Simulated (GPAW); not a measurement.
# Monolayer T-SnS2, strain -3 %: surface electronic structure

How far below the vacuum do the levels of monolayer T-SnS2, strain -3 % lie, and where along the normal do they sit? Spin–orbit coupling is left out of the bands unless a step names it.

Main program and level: GPAW 26.7.0; DFT, PBEsol, PAW datasets of GPAW, plane waves, scalar-relativistic.

## Step 1: The starting structure

The cell holds 3 atoms: 2 S and 1 Sn. Cell: a = 3.530 Å, b = 3.530 Å, c = 17.934 Å, α = 90.0°, β = 90.0°, γ = 120.0°. It derives from SnS2. How the cell was made: sheets cut from a layered crystal; 1 sheet; biaxial strain (%): -3. Regions: L1, 1 atom (1 S); L2, 1 atom (1 Sn); L3, 1 atom (1 S). Vacuum lies along c.

Structure file:

```xyz
3
Lattice="3.5298 0.0000 0.0000 -1.7649 3.0569 0.0000 0.0000 0.0000 17.9340" Properties=species:S:1:pos:R:3
S     0.0000    2.0379   10.4340
Sn    0.0000    0.0000    8.9670
S     1.7649    1.0190    7.5000
```

## Step 2: Relaxing the atoms

Levels and vacuum steps follow bond lengths, so the atoms are relaxed first.

run.py reads:

```python
import json
import numpy as np
from ase import Atoms
from ase.parallel import paropen
from gpaw import GPAW, PW, FermiDirac, Mixer, MixerDif, setup_paths
from ase.constraints import FixAtoms
from ase.optimize import BFGS

setup_paths.insert(0, '.')
atoms = Atoms(['S', 'Sn', 'S'],
              cell=[[3.52983, 0.0, 0.0], [-1.764915, 3.056922, 0.0], [0.0, 0.0, 17.934]],
              scaled_positions=[[0.333333, 0.666667, 0.5818], [0.0, 0.0, 0.5], [0.666667, 0.333333, 0.4182]],
              pbc=(True, True, True))
params = dict(mode=PW(420),
              xc='PBEsol',
              kpts={'size': (6, 6, 1), 'gamma': True},
              occupations=FermiDirac(0.02),
              nbands=-8,
              maxiter=200,
              txt='gs.txt',
              mixer=Mixer(0.05, 8, 80))
atoms.calc = calc = GPAW(**params)
opt = BFGS(atoms, trajectory='relax.traj', logfile='relax.log')
done = opt.run(fmax=0.03, steps=45)
atoms.get_potential_energy()
ef = calc.get_fermi_level()
nk, ns = len(calc.get_ibz_k_points()), calc.get_number_of_spins()
out = dict(free=atoms.get_potential_energy(force_consistent=True), ef=ef, nel=calc.get_number_of_electrons(), cell=atoms.cell[:], frac=atoms.get_scaled_positions(wrap=False),
           eig=[[calc.get_eigenvalues(k, s) for k in range(nk)] for s in range(ns)], forces=atoms.get_forces(apply_constraint=False), done=bool(done))
out['v'] = calc.get_electrostatic_potential().mean(axis=(0, 1))
with paropen('out.json', 'w') as f:
    json.dump(out, f, default=lambda a: a.tolist())
```

Launch:

```bash
$ gpaw-setup -f PBEsol S > setup.log
$ gpaw-setup -f PBEsol Sn > setup.log
$ OMP_NUM_THREADS=1 mpirun -n 2 gpaw python run.py > run.log
```

Numbers of over 12 decimals in the logs are rounded to 6 here.

Log:

```text
__  _  _
 | _ |_)|_||  |
 |__||  | ||/\| - 26.7.0

units:  Angstrom and eV
cores:  2
OpenMP: True

Versions:

Paths:
        _gpaw.cpython-312-x86_64-linux-gnu.so

Git-hashes:

OMP_NUM_THREADS: 1

Environment variables:
  GPAW_CPUPY:          False
  GPAW_DEBUG:          False
  GPAW_MPI_BACKEND:    cgpaw
  GPAW_MPI_OPTIONS:    None
  GPAW_NO_C_EXTENSION: False
  GPAW_NO_GPU_MPI:     False
  GPAW_TRACE:          False
  GPAW_USE_GPUS:       False

Input parameters:
  mode=PW(ecut=420.0),
  kpts=MonkhorstPack(size=(6, 6, 1), gamma=True),
  maxiter=200,
  mixer=Pulay(name='pulay', nmaxold=8, beta=0.05, weight=80, sigma=0.015, g_ss=None),
  nbands=-8,
  occupations=Occupations(name='fermi-dirac', width=0.02, fixmagmom=False),
  xc=XC(name='PBEsol')

Diagonalizing LCAO Hamiltonian
Converting LCAO to pw mode

         S

       Sn
            S

Atoms  # Å, Bohr magnetons
|   | symbol |         x |        y |         z |    initial magnetic moments |
|---|--------|-----------|----------|-----------|-----------------------------|
| 0 |      S | -0.000002 | 2.037949 | 10.434001 | ( 0.0000,  0.0000,  0.0000) |
| 1 |     Sn |  0.000000 | 0.000000 |  8.967000 | ( 0.0000,  0.0000,  0.0000) |
| 2 |      S |  1.764917 | 1.018973 |  7.499999 | ( 0.0000,  0.0000,  0.0000) |

Unit cell  # Å
| periodic |         x |        y |         z |   lengths |     angles |
|----------|-----------|----------|-----------|-----------|------------|
|      yes |  3.529830 | 0.000000 |  0.000000 |  3.529830 |  90.000000 |
|      yes | -1.764915 | 3.056922 |  0.000000 |  3.529830 |  90.000000 |
|      yes |  0.000000 | 0.000000 | 17.934000 | 17.934000 | 120.000004 |

Number of symmetries: 2
Symmetry operations  # r_c * U_cc + t_c -> r_c
|   | kind |            matrix            |
|---|------|------------------------------|
| 0 |  E   |  1, 0, 0,  0, 1, 0,  0, 0, 1 |
| 1 |  i   | -1, 0, 0,  0,-1, 0,  0, 0,-1 |

BZ-sampling:
  Number of BZ points: 36
  Number of IBZ points: 20

  Monkhorst-Pack size: [6, 6, 1]
  Monkhorst-Pack shift: [0.083333, 0.083333, 0.0]

K-points  # in reciprocal-cell coordinates
|     |                                coordinates |     weight |
|-----|--------------------------------------------|------------|
|   0 | (  0.00000000,   0.00000000,   0.00000000) | 0.02777778 |
|   1 | (  0.00000000,   0.16666667,   0.00000000) | 0.05555556 |
|   2 | (  0.00000000,   0.33333333,   0.00000000) | 0.05555556 |
|   3 | (  0.00000000,   0.50000000,   0.00000000) | 0.02777778 |
|   4 | (  0.16666667,  -0.33333333,   0.00000000) | 0.05555556 |
|   5 | (  0.16666667,  -0.16666667,   0.00000000) | 0.05555556 |
|   6 | (  0.16666667,   0.00000000,   0.00000000) | 0.05555556 |
|   7 | (  0.16666667,   0.16666667,   0.00000000) | 0.05555556 |
|   8 | (  0.16666667,   0.33333333,   0.00000000) | 0.05555556 |
|   9 | (  0.16666667,   0.50000000,   0.00000000) | 0.05555556 |
| ... |                                            |            |
|  19 | (  0.50000000,   0.50000000,   0.00000000) | 0.02777778 |

Plane wave coefficients: 3816
Cutoff: 420.0 eV

Spin-components: 1 (collinear spins)
Bands:           21
Projectors:      16
Spin-degeneracy: 2
Datatype:        complex128

  Storage: CPU
  Wave functions: 25_354_560 bytes (12_677_280 per core)
  Projectors: 27_769_280 bytes (13_884_640 per core)

Parallelization:
  kpt:    2
  domain: 1
  band:   1

Density:
  Valence electrons: 26.0
  Components: 1
  Grid points: [18 18 90]
  Charge: 0.0  # |e|

Potential:
  Grid points: [18 18 90]

species:
  S:
    name:    Sulfur
    Z:       16.0
    valence: 6
    core:    10
    charge:  0.0  # [|e|]
    compensation charges:
      type: gauss
      rc: 0.24  # [Å]
      lmax: 2
    cutoffs:
      filter: 1.77  # [Å]
      core: 1.66  # [Å]
    projectors
    | kind |    occ | energy [eV] | rcut [Å] |
    |------|--------|-------------|----------|
    |   3s |  2.000 |     -17.192 |    0.974 |
    |   3p |  4.000 |      -6.978 |    0.979 |
    |    s |        |      10.020 |    0.974 |
    |    p |        |      20.234 |    0.979 |
    |    d |        |       0.000 |    0.900 |

    Using partial waves for S as LCAO basis

  Sn:
    name:    Tin
    Z:       50.0
    valence: 14
    core:    36
    charge:  0.0  # [|e|]
    compensation charges:
      type: gauss
      rc: 0.38  # [Å]
      lmax: 2
    cutoffs:
      filter: 2.23  # [Å]
      core: 2.35  # [Å]
    projectors
    | kind |    occ | energy [eV] | rcut [Å] |
    |------|--------|-------------|----------|
    |   5s |  2.000 |     -10.584 |    1.201 |
    |   5p |  2.000 |      -3.711 |    1.270 |
    |   4d | 10.000 |     -25.798 |    1.185 |
    |    s |        |      16.628 |    1.201 |
    |    p |        |      23.501 |    1.270 |
    |    d |        |       1.413 |    1.185 |

    Using partial waves for Sn as LCAO basis

Reference energy: -189616.302005  # eV

eigensolver:
  PPCG
  Converge bands: occupied
  niter=2

density mixing:
  Pulay-Mixer
  Linear mixing parameters: 0.05
  Old densities: 8
  Fourier metric: weight=80, sigma=0.015

occupation numbers:
  Fermi-Dirac:
    width: 0.0200  # eV

poisson solver:
  ecut: 3360.0  # eV

xc functional:
  name: PBEsol with 2 nearest neighbor stencil

Initialization done in: 2.835 s

convergence criteria:
- Maximum [total energy] change in last 3 cyles: 0.0005 eV / valence electron
- Maximum integral of absolute [dens]ity change: 0.0001 electrons / valence electron
- Maximum integral of absolute [eigenst]ate change: 4e-08 eV^2 / valence electron
maximum number of iterations: 200

SCF iterations
|iter     |     time |      energy | eigst |  dens |
|---------|----------|-------------|-------|-------|
|iter:   1|          |  -14.664730 | +0.21 |       |
|iter:   2|          |  -14.600482 | -1.44 | -1.16 |
|iter:   3|          |  -14.291237 | -1.87 | -1.20 |
|iter:   4|          |  -14.256378 | -2.38 | -1.45 |
|iter:   5|          |  -14.240527 | -2.59 | -1.61 |
|iter:   6|          |  -14.249800 | -2.77 | -1.93 |
|iter:   7|          |  -14.237030c| -3.10 | -2.06 |
|iter:   8|          |  -14.237074c| -4.58 | -2.98 |
|iter:   9|          |  -14.237106c| -4.98 | -3.01 |
|iter:  10|          |  -14.237055c| -5.31 | -3.09 |
|iter:  11|          |  -14.237059c| -6.06 | -3.73 |
|iter:  12|          |  -14.237058c| -7.08 | -4.08c|
|iter:  13|          |  -14.237058c| -7.82c| -4.25c|

Converged in 13 steps
SCF loop duration: 18.357 s (1.412 s/step)
Energy contributions relative to reference atoms: (reference = -189616.302005)

Energy contributions:
  Kinetic:          30.309304
[...]
|iter:   6|          |  -14.246021c| -5.59 | -3.28 |
|iter:   7|          |  -14.246007c| -6.21 | -3.55 |
|iter:   8|          |  -14.246005c| -6.75 | -3.82 |
|iter:   9|          |  -14.246005c| -7.54c| -4.55c|

Converged in 9 steps
SCF loop duration: 11.630 s (1.292 s/step)
Energy contributions relative to reference atoms: (reference = -189616.302005)

Energy contributions:
  Kinetic:          29.385477
  Coulomb:         -25.899621
  Zero:              0.023742
  External:          0.000000
  Xc:              -17.755603
  Entropy:          -0.000000
  Spinorbit:         0.000000
  ----------------------------
  Free energy:     -14.246005
  Extrapolated:    -14.246005

dipole moment: (-5.877074, -10.179390, 0.000200)  # |e|*Ang

Fermi level: -1.777
Eigenvalues  # (at kpt = [0.000, 0.000, 0.000])
| band index |      eig [eV] | occ [0-2] |
|------------|---------------|-----------|
[...]
|        ... |               |           |
[...]
Gap: 1.576 eV
Transition (v -> c):
  (s=0, k=5, n=12, [0.17, -0.17, 0.00]) -> (s=0, k=3, n=13, [0.00, 0.50, 0.00])
Direct/indirect transitions are different
Direct gap: 1.915 eV
Transition at: (s=0, k=19, n=12, [0.50, 0.50, 0.00])

Forces  # eV/Ang
|        x |        y |        z |
|----------|----------|----------|
|  0.00001 | -0.00001 |  0.46907 |  # S    0
|  0.00000 |  0.00000 |  0.00000 |  # Sn   1
| -0.00001 |  0.00001 | -0.46907 |  # S    2

Force computation time: 0.088  # s

         S

       Sn
            S

Atoms  # Å, Bohr magnetons
|   | symbol |         x |         y |         z |    initial magnetic moments |
|---|--------|-----------|-----------|-----------|-----------------------------|
| 0 |      S | -0.000001 |  2.037949 | 10.473888 | ( 0.0000,  0.0000,  0.0000) |
| 1 |     Sn | -0.000000 | -0.000000 |  8.967000 | ( 0.0000,  0.0000,  0.0000) |
| 2 |      S |  1.764916 |  1.018973 |  7.460112 | ( 0.0000,  0.0000,  0.0000) |

Unit cell  # Å
| periodic |         x |        y |         z |   lengths |     angles |
|----------|-----------|----------|-----------|-----------|------------|
|      yes |  3.529830 | 0.000000 |  0.000000 |  3.529830 |  90.000000 |
|      yes | -1.764915 | 3.056922 |  0.000000 |  3.529830 |  90.000000 |
|      yes |  0.000000 | 0.000000 | 17.934000 | 17.934000 | 120.000004 |

Initialization done in: 0.291 s

convergence criteria:
- Maximum [total energy] change in last 3 cyles: 0.0005 eV / valence electron
- Maximum integral of absolute [dens]ity change: 0.0001 electrons / valence electron
- Maximum integral of absolute [eigenst]ate change: 4e-08 eV^2 / valence electron
maximum number of iterations: 200

SCF iterations
|iter     |     time |      energy | eigst |  dens |
|---------|----------|-------------|-------|-------|
|iter:   1|          |  -14.335639 | -2.24 |       |
|iter:   2|          |  -14.318793 | -3.88 | -1.94 |
|iter:   3|          |  -14.273856 | -2.64 | -2.01 |
|iter:   4|          |  -14.271693 | -4.35 | -2.42 |
|iter:   5|          |  -14.263424c| -3.81 | -2.61 |
|iter:   6|          |  -14.263126c| -4.35 | -2.69 |
|iter:   7|          |  -14.262771c| -4.95 | -3.07 |
|iter:   8|          |  -14.262740c| -5.87 | -3.24 |
|iter:   9|          |  -14.262740c| -6.76 | -3.81 |
|iter:  10|          |  -14.262739c| -7.13 | -4.07c|
|iter:  11|          |  -14.262739c| -8.01c| -4.40c|

Converged in 11 steps
SCF loop duration: 14.836 s (1.349 s/step)
Energy contributions relative to reference atoms: (reference = -189616.302005)

Energy contributions:
  Kinetic:          26.449874
  Coulomb:         -23.562214
  Zero:              0.034705
  External:          0.000000
  Xc:              -17.185103
  Entropy:          -0.000000
  Spinorbit:         0.000000
  ----------------------------
  Free energy:     -14.262739
  Extrapolated:    -14.262739

dipole moment: (-5.877926, -10.180866, 0.000086)  # |e|*Ang

Fermi level: -2.073
Eigenvalues  # (at kpt = [0.000, 0.000, 0.000])
| band index |      eig [eV] | occ [0-2] |
|------------|---------------|-----------|
[...]
|        ... |               |           |
[...]
Gap: 1.472 eV
Transition (v -> c):
  (s=0, k=5, n=12, [0.17, -0.17, 0.00]) -> (s=0, k=3, n=13, [0.00, 0.50, 0.00])
Direct/indirect transitions are different
Direct gap: 1.833 eV
Transition at: (s=0, k=19, n=12, [0.50, 0.50, 0.00])

Forces  # eV/Ang
|        x |        y |        z |
|----------|----------|----------|
|  0.00001 | -0.00000 |  0.06610 |  # S    0
|  0.00000 |  0.00000 |  0.00000 |  # Sn   1
| -0.00001 |  0.00000 | -0.06610 |  # S    2

Force computation time: 0.103  # s

         S

       Sn
            S

Atoms  # Å, Bohr magnetons
|   | symbol |         x |         y |         z |    initial magnetic moments |
|---|--------|-----------|-----------|-----------|-----------------------------|
| 0 |      S | -0.000001 |  2.037949 | 10.479033 | ( 0.0000,  0.0000,  0.0000) |
| 1 |     Sn | -0.000000 | -0.000000 |  8.967000 | ( 0.0000,  0.0000,  0.0000) |
| 2 |      S |  1.764916 |  1.018973 |  7.454967 | ( 0.0000,  0.0000,  0.0000) |

Unit cell  # Å
| periodic |         x |        y |         z |   lengths |     angles |
|----------|-----------|----------|-----------|-----------|------------|
|      yes |  3.529830 | 0.000000 |  0.000000 |  3.529830 |  90.000000 |
|      yes | -1.764915 | 3.056922 |  0.000000 |  3.529830 |  90.000000 |
|      yes |  0.000000 | 0.000000 | 17.934000 | 17.934000 | 120.000004 |

Initialization done in: 0.311 s

convergence criteria:
- Maximum [total energy] change in last 3 cyles: 0.0005 eV / valence electron
- Maximum integral of absolute [dens]ity change: 0.0001 electrons / valence electron
- Maximum integral of absolute [eigenst]ate change: 4e-08 eV^2 / valence electron
maximum number of iterations: 200

SCF iterations
|iter     |     time |      energy | eigst |  dens |
|---------|----------|-------------|-------|-------|
|iter:   1|          |  -14.265092c| -3.82 |       |
|iter:   2|          |  -14.264628c| -5.47 | -2.72 |
|iter:   3|          |  -14.263408c| -4.19 | -2.80 |
|iter:   4|          |  -14.263345c| -5.93 | -3.21 |
|iter:   5|          |  -14.263124c| -5.39 | -3.39 |
|iter:   6|          |  -14.263108c| -6.07 | -3.48 |
|iter:   7|          |  -14.263105c| -6.81 | -3.81 |
|iter:   8|          |  -14.263105c| -7.20 | -4.03c|
|iter:   9|          |  -14.263105c| -7.99c| -4.77c|

Converged in 9 steps
SCF loop duration: 11.602 s (1.289 s/step)
Energy contributions relative to reference atoms: (reference = -189616.302005)

Energy contributions:
  Kinetic:          25.954221
  Coulomb:         -23.162899
  Zero:              0.036385
  External:          0.000000
  Xc:              -17.090812
  Entropy:          -0.000000
  Spinorbit:         0.000000
  ----------------------------
  Free energy:     -14.263105
  Extrapolated:    -14.263105

dipole moment: (-5.878115, -10.181193, 0.000133)  # |e|*Ang

Fermi level: -2.073
Eigenvalues  # (at kpt = [0.000, 0.000, 0.000])
| band index |      eig [eV] | occ [0-2] |
|------------|---------------|-----------|
[...]
|        ... |               |           |
[...]
|         13 |         0.176 |     0.000 |
|         14 |         1.385 |     0.000 |
|         15 |         3.020 |     0.000 |
|         16 |         3.020 |     0.000 |
|         17 |         3.518 |     0.000 |
|         18 |         3.664 |     0.000 |
|         19 |         4.551 |     0.000 |
|         20 |         5.850 |     0.000 |

Gap: 1.455 eV
Transition (v -> c):
  (s=0, k=5, n=12, [0.17, -0.17, 0.00]) -> (s=0, k=3, n=13, [0.00, 0.50, 0.00])
Direct/indirect transitions are different
Direct gap: 1.819 eV
Transition at: (s=0, k=19, n=12, [0.50, 0.50, 0.00])

Forces  # eV/Ang
|        x |        y |        z |
|----------|----------|----------|
|  0.00000 | -0.00000 |  0.00414 |  # S    0
|  0.00000 |  0.00000 |  0.00000 |  # Sn   1
| -0.00000 |  0.00000 | -0.00414 |  # S    2

Force computation time: 0.105  # s
```

Wall time 63 s (2 MPI ranks of Intel Xeon at 2.80GHz (Skylake/Cascade Lake), shared host); 2 min of CPU time.

The steps of the relaxation:

```csv
step,energy less that of the first step (eV),largest force (eV/Å)
1,0.0000,0.5965
2,-0.0089,0.4691
3,-0.0257,0.0661
4,-0.0260,0.0041
```

The atoms that moved most (Å):

```csv
atom,dx,dy,dz,length
S1,0.000,0.000,0.045,0.045
S3,0.000,0.000,-0.045,0.045
```

Final coordinates:

```xyz
3
Lattice="3.5298 0.0000 0.0000 -1.7649 3.0569 0.0000 0.0000 0.0000 17.9340" Properties=species:S:1:pos:R:3
S     0.0000    2.0379   10.4790
Sn    0.0000    0.0000    8.9670
S     1.7649    1.0190    7.4550
```

A gap read on the k-mesh alone can miss the band edges.

Numbers from this step:

* free energy: -14.26 eV
* Fermi energy: -2.073 eV
* gap on the k-mesh: 1.455 eV
* ionisation potential, upper face: 6.483 eV
* upper vacuum level less the lowest empty level (Kohn–Sham affinity): 5.028 eV
* ionisation potential, lower face: 6.483 eV

The relaxation ends 8.7 meV an atom lower, with a reported largest force of 0.0041 eV/Å.

(Continued in part 2 of 3.)

[Logs are printed without paths, hosts, clocks, repeated set-up lines and the standing remarks that a program may print on its own settings, such as how far it seeks lower states.]

[Hosts, paths, dates, database ids (printed as entryN), source tags and the programs' standing remarks are cut or masked in the printed files.]

[Maps of the electrostatic potential energy from the unnamed code leave out the sawtooth potential of an applied field or a dipole correction, so their vacuum need not be flat; work functions include it.]
